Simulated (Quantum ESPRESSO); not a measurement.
# Carriers in MgS, part 5 of 7

Wanted: the gap, valleys, effective masses and constant-relaxation-time transport of MgS.

Quantum ESPRESSO 7.5; DFT LDA, scalar-relativistic, plane waves, GBRV ultrasoft pseudopotentials.

So far, gap on the ground-state mesh (eV): step 2 (a first look on a coarse mesh) 3.15; step 3 (relaxing cell and atoms, occupations fixed, SCF threshold …) 3.35. The relaxed cell has a = 3.984, c = 6.356 Å (conventional setting).

**7. Search between mesh points**

An extremum need not lie on a mesh point. Small steps around each candidate give slope and curvature, and a Newton step moves towards the true extremum.

The input, bands.in:

```
 &control
  verbosity = 'high'
    calculation='bands',
    prefix='x',
    outdir='./tmp',
    pseudo_dir='./pseudo',
 /
 &system
  nbnd = 26
    ibrav=0,
    nat=4,
    ntyp=2,
    ecutwfc=45.0,
    ecutrho=270.0,
    occupations='fixed',
 /
 &electrons
  diago_full_acc = .true.
  diago_thr_init = 1.0d-9
    conv_thr=1.0d-12,
    mixing_beta=0.7,
    electron_maxstep=100,
 /
ATOMIC_SPECIES
 Mg     24.3050  Mg.upf
 S      32.0600  S.upf
CELL_PARAMETERS angstrom
     3.984064570    0.000000000    0.000000000
    -1.992032285    3.450301127    0.000000000
     0.000000000    0.000000000    6.356290860
ATOMIC_POSITIONS crystal
 Mg     0.666666667   0.333333333   0.496539184
 Mg     0.333333333   0.666666667   0.996539184
 S      0.333333333   0.666666667   0.378459815
 S      0.666666667   0.333333333   0.878459816
K_POINTS crystal
 19
   0.000000000 -0.500000000  0.300000000 1
   0.031339539 -0.515669770  0.300000000 1
   0.000000000 -0.472859163  0.300000000 1
   0.000000000 -0.500000000  0.350000000 1
   0.022160401 -0.491888730  0.300000000 1
   0.022160401 -0.530271671  0.300000000 1
   0.022160401 -0.511080201  0.335355339 1
   0.022160401 -0.511080201  0.264644661 1
   0.000000000 -0.480808530  0.335355339 1
   0.000000000 -0.480808530  0.264644661 1
  -0.031339539 -0.484330230  0.300000000 1
   0.000000000 -0.527140837  0.300000000 1
   0.000000000 -0.500000000  0.250000000 1
  -0.022160401 -0.508111270  0.300000000 1
  -0.022160401 -0.469728329  0.300000000 1
  -0.022160401 -0.488919800  0.264644661 1
  -0.022160401 -0.488919800  0.335355339 1
   0.000000000 -0.519191470  0.264644661 1
   0.000000000 -0.519191470  0.335355339 1
```

Command:

```console
> OMP_NUM_THREADS=1 mpirun -n 4 pw.x -nk 4 -in bands.in > bands.out
```

Log:

```text
[banner, memory and clock lines left out]
Program PWSCF v.7.5

     Atomic positions and unit cell read from directory:
     ./tmp/x.save/

     Message from routine setup:
     using ibrav=0 with symmetry is DISCOURAGED, use correct ibrav instead

     G-vector sticks info

     bravais-lattice index     =            0
     lattice parameter (alat)  =       7.5288  a.u.
     unit-cell volume          =     589.6356 (a.u.)^3
     number of atoms/cell      =            4
     number of atomic types    =            2
     number of electrons       =        32.00
     number of Kohn-Sham states=           26
     kinetic-energy cutoff     =      45.0000  Ry
     charge density cutoff     =     270.0000  Ry
     Exchange-correlation=  SLA  PZ   NOGX NOGC
                           (   1   1   0   0   0   0   0)

     celldm(1)=   7.528791  celldm(2)=   0.000000  celldm(3)=   0.000000
     celldm(4)=   0.000000  celldm(5)=   0.000000  celldm(6)=   0.000000

     crystal axes: (cart. coord. in units of alat)
               a(1) = (   1.000000   0.000000   0.000000 )
               a(2) = (  -0.500000   0.866025   0.000000 )
               a(3) = (   0.000000   0.000000   1.595429 )

     reciprocal axes: (cart. coord. in units 2 pi/alat)
               b(1) = (  1.000000  0.577350 -0.000000 )
               b(2) = (  0.000000  1.154701  0.000000 )
               b(3) = (  0.000000 -0.000000  0.626791 )

     PseudoPot. # 1 for Mg read from file:
     ./pseudo/Mg.upf
     Pseudo is Ultrasoft, Zval = 10.0
     Using radial grid of  821 points,  7 beta functions with:
                l(1) =   0
                l(2) =   0
                l(3) =   0
                l(4) =   1
                l(5) =   1
                l(6) =   2
                l(7) =   2
     Q(r) pseudized with  8 coefficients,  rinner =    1.200   1.200   1.200
                                                       1.200   1.200

     PseudoPot. # 2 for S  read from file:
     ./pseudo/S.upf
     Pseudo is Ultrasoft + core correction, Zval =  6.0
     Using radial grid of  907 points,  6 beta functions with:
                l(1) =   0
                l(2) =   0
                l(3) =   1
                l(4) =   1
                l(5) =   2
                l(6) =   2
     Q(r) pseudized with  8 coefficients,  rinner =    1.300   1.300   1.300
                                                       1.300   1.300

     atomic species   valence    mass     pseudopotential
     Mg               10.00    24.30500     Mg( 1.00)
     S                 6.00    32.06000     S ( 1.00)

     12 Sym. Ops. (no inversion) found ( 6 have fractional translation)

   Cartesian axes

     site n.     atom                  positions (alat units)
         1        Mg     tau(   1) = (   0.5000000   0.2886751   0.7921929  )
         2        Mg     tau(   2) = (  -0.0000000   0.5773503   1.5899072  )
         3        S      tau(   3) = (  -0.0000000   0.5773503   0.6038056  )
         4        S      tau(   4) = (   0.5000000   0.2886751   1.4015200  )

   Crystallographic axes

     site n.     atom                  positions (cryst. coord.)
         1        Mg     tau(   1) = (  0.6666667  0.3333333  0.4965392  )
         2        Mg     tau(   2) = (  0.3333333  0.6666667  0.9965392  )
         3        S      tau(   3) = (  0.3333333  0.6666667  0.3784598  )
         4        S      tau(   4) = (  0.6666667  0.3333333  0.8784598  )

     number of k points=    19
                       cart. coord. in units 2pi/alat
        k(    1) = (   0.0000000  -0.5773503   0.1880372), wk =   0.1052632
        k(    2) = (   0.0313395  -0.5773503   0.1880372), wk =   0.1052632
        k(    3) = (   0.0000000  -0.5460107   0.1880372), wk =   0.1052632
        k(    4) = (   0.0000000  -0.5773503   0.2193768), wk =   0.1052632
        k(    5) = (   0.0221604  -0.5551899   0.1880372), wk =   0.1052632
        k(    6) = (   0.0221604  -0.5995107   0.1880372), wk =   0.1052632
        [...]

                       cryst. coord.
        k(    1) = (   0.0000000  -0.5000000   0.3000000), wk =   0.1052632
        k(    2) = (   0.0313395  -0.5156698   0.3000000), wk =   0.1052632
        k(    3) = (   0.0000000  -0.4728592   0.3000000), wk =   0.1052632
        k(    4) = (   0.0000000  -0.5000000   0.3500000), wk =   0.1052632
        k(    5) = (   0.0221604  -0.4918887   0.3000000), wk =   0.1052632
        k(    6) = (   0.0221604  -0.5302717   0.3000000), wk =   0.1052632
        [...]

     Dense  grid:    44151 G-vectors     FFT dimensions: (  40,  40,  64)

     Smooth grid:    24045 G-vectors     FFT dimensions: (  36,  36,  54)

     Dynamical RAM for                 wfc:       1.19 MB

     Dynamical RAM for     wfc (w. buffer):       1.19 MB

     Dynamical RAM for           str. fact:       1.35 MB

     Dynamical RAM for           local pot:       0.00 MB

     Dynamical RAM for          nlocal pot:       3.39 MB

     Dynamical RAM for                qrad:       3.52 MB

     Dynamical RAM for          rho,v,vnew:       4.36 MB

     Dynamical RAM for           G-vectors:       2.71 MB

     Dynamical RAM for          h,s,v(r/c):       0.12 MB

     Dynamical RAM for          <psi|beta>:       0.03 MB

     Dynamical RAM for                 psi:       2.39 MB

     Dynamical RAM for                hpsi:       2.39 MB

     Dynamical RAM for                spsi:       2.39 MB

     Dynamical RAM for      wfcinit/wfcrot:       2.40 MB

     Dynamical RAM for           addusdens:      35.37 MB

     The potential is recalculated from file :
     ./tmp/x.save/charge-density

     Starting wfcs are   18 randomized atomic wfcs +    8 random wfcs

     Band Structure Calculation
     Davidson diagonalization with overlap

     Computing kpt #:     1  of     5 on this pool

     Computing kpt #:     2  of     5 on this pool

     Computing kpt #:     3  of     5 on this pool

     Computing kpt #:     4  of     5 on this pool

     Computing kpt #:     5  of     5 on this pool

     ethr =  1.00E-09,  avg # of iterations = 66.6

     End of band structure calculation

          k = 0.0000-0.5774 0.1880 (  3018 PWs)   bands (ev):

   -69.8541 -69.8540 -37.2966 -37.2960 -37.2946 -37.2942 -37.2934 -37.2929
    -7.4768  -7.3172  -0.1193   0.2207   1.8322   2.0768   2.5371   2.5567
     7.4721   7.9407   9.6104   9.8215  11.2685  11.7665  13.0678  13.7701
    14.9260  16.1328

          k = 0.0313-0.5774 0.1880 (  3011 PWs)   bands (ev):

   -69.8541 -69.8540 -37.2966 -37.2960 -37.2946 -37.2942 -37.2934 -37.2929
    -7.4748  -7.3167  -0.1132   0.2250   1.8145   2.0768   2.4814   2.5894
     7.4953   7.9781   9.6119   9.8454  11.1182  11.9092  12.9946  13.7920
    14.8776  15.9768

          k = 0.0000-0.5460 0.1880 (  3015 PWs)   bands (ev):

   -69.8541 -69.8540 -37.2966 -37.2960 -37.2946 -37.2942 -37.2934 -37.2929
    -7.4839  -7.3182  -0.1078   0.2330   1.8213   2.0806   2.5446   2.5597
     7.4812   7.9540   9.6068   9.8360  11.2734  11.7685  13.0359  13.7554
    14.8466  15.9285

          k = 0.0000-0.5774 0.2194 (  3000 PWs)   bands (ev):

   -69.8541 -69.8540 -37.2965 -37.2961 -37.2945 -37.2942 -37.2933 -37.2930
    -7.4581  -7.3348  -0.1282   0.1319   1.9838   2.1261   2.4960   2.5489
     7.4550   7.9435   9.4120   9.7570  11.5045  11.9292  13.0778  13.4053
    15.0143  15.9799

     [... levels at further points cut ...]
          k = 0.0000-0.5995 0.2102 (  3009 PWs)   bands (ev):

   -69.8541 -69.8540 -37.2966 -37.2961 -37.2945 -37.2942 -37.2934 -37.2930
    -7.4671  -7.3302  -0.1213   0.1632   1.9347   2.1130   2.5157   2.5516
     7.4593   7.9535   9.4610   9.7907  11.4345  11.8726  13.0673  13.5064
    14.9458  16.0450

     XML data file, pseudopotentials, collected wavefunctions
```

It took 8.4 s on 4 MPI ranks of Arm Neoverse V1, shared host; peak memory 0.09 GiB; 33 s of CPU time.

**8. Search between mesh points**

The input, bands.in:

```
 &control
  verbosity = 'high'
    calculation='bands',
    prefix='x',
    outdir='./tmp',
    pseudo_dir='./pseudo',
 /
 &system
  nbnd = 26
    ibrav=0,
    nat=4,
    ntyp=2,
    ecutwfc=45.0,
    ecutrho=270.0,
    occupations='fixed',
 /
 &electrons
  diago_full_acc = .true.
  diago_thr_init = 1.0d-9
    conv_thr=1.0d-12,
    mixing_beta=0.7,
    electron_maxstep=100,
 /
ATOMIC_SPECIES
 Mg     24.3050  Mg.upf
 S      32.0600  S.upf
CELL_PARAMETERS angstrom
     3.984064570    0.000000000    0.000000000
    -1.992032285    3.450301127    0.000000000
     0.000000000    0.000000000    6.356290860
ATOMIC_POSITIONS crystal
 Mg     0.666666667   0.333333333   0.496539184
 Mg     0.333333333   0.666666667   0.996539184
 S      0.333333333   0.666666667   0.378459815
 S      0.666666667   0.333333333   0.878459816
K_POINTS crystal
 19
   0.000000000 -0.500000000  0.341303885 1
   0.010446513 -0.505223257  0.341303885 1
   0.000000000 -0.490953054  0.341303885 1
   0.000000000 -0.500000000  0.357970551 1
   0.007386800 -0.497296243  0.341303885 1
   0.007386800 -0.510090557  0.341303885 1
   0.007386800 -0.503693400  0.353088998 1
   0.007386800 -0.503693400  0.329518772 1
   0.000000000 -0.493602843  0.353088998 1
   0.000000000 -0.493602843  0.329518772 1
  -0.010446513 -0.494776743  0.341303885 1
   0.000000000 -0.509046946  0.341303885 1
   0.000000000 -0.500000000  0.324637218 1
  -0.007386800 -0.502703757  0.341303885 1
  -0.007386800 -0.489909443  0.341303885 1
  -0.007386800 -0.496306600  0.329518772 1
  -0.007386800 -0.496306600  0.353088998 1
   0.000000000 -0.506397157  0.329518772 1
   0.000000000 -0.506397157  0.353088998 1
```

Log:

```text
[banner, memory and clock lines left out]
Program PWSCF v.7.5

     Atomic positions and unit cell read from directory:
     ./tmp/x.save/

     Message from routine setup:
     using ibrav=0 with symmetry is DISCOURAGED, use correct ibrav instead

     G-vector sticks info

     bravais-lattice index     =            0
     lattice parameter (alat)  =       7.5288  a.u.
     unit-cell volume          =     589.6356 (a.u.)^3
     number of atoms/cell      =            4
     number of atomic types    =            2
     number of electrons       =        32.00
[...]
k = 0.0104-0.5774 0.2139 (  3002 PWs)   bands (ev):

[...]
14.9932  15.9976

          k = 0.0000-0.5669 0.2139 (  3006 PWs)   bands (ev):

[...]
14.9895  16.0266

          k = 0.0000-0.5774 0.2244 (  3000 PWs)   bands (ev):

[...]
15.0280  15.9333

     [... levels at further points cut ...]
          k = 0.0000-0.5847 0.2213 (  3000 PWs)   bands (ev):

[...]
-7.4573  -7.3360  -0.1277   0.1274   1.9926   2.1296   2.4923   2.5487
     7.4562   7.9428   9.4029   9.7516  11.5203  11.9419  13.0741  13.3825
    15.0146  15.9589

     XML data file, pseudopotentials, collected wavefunctions
```

It took 8.7 s on 4 MPI ranks; peak memory 0.09 GiB; 34 s of CPU time.

(Part 5 of 7 ends here.)

[Launcher and loader lines and one remark on files are left out of these logs.]

[Logs are printed without paths, hosts, clocks, repeated set-up lines and the standing remarks that a program may print on its own settings, such as how far it seeks lower states.]

[Hosts, paths, dates, database ids (printed as entryN), source tags and the programs' standing remarks are cut or masked in the printed files.]
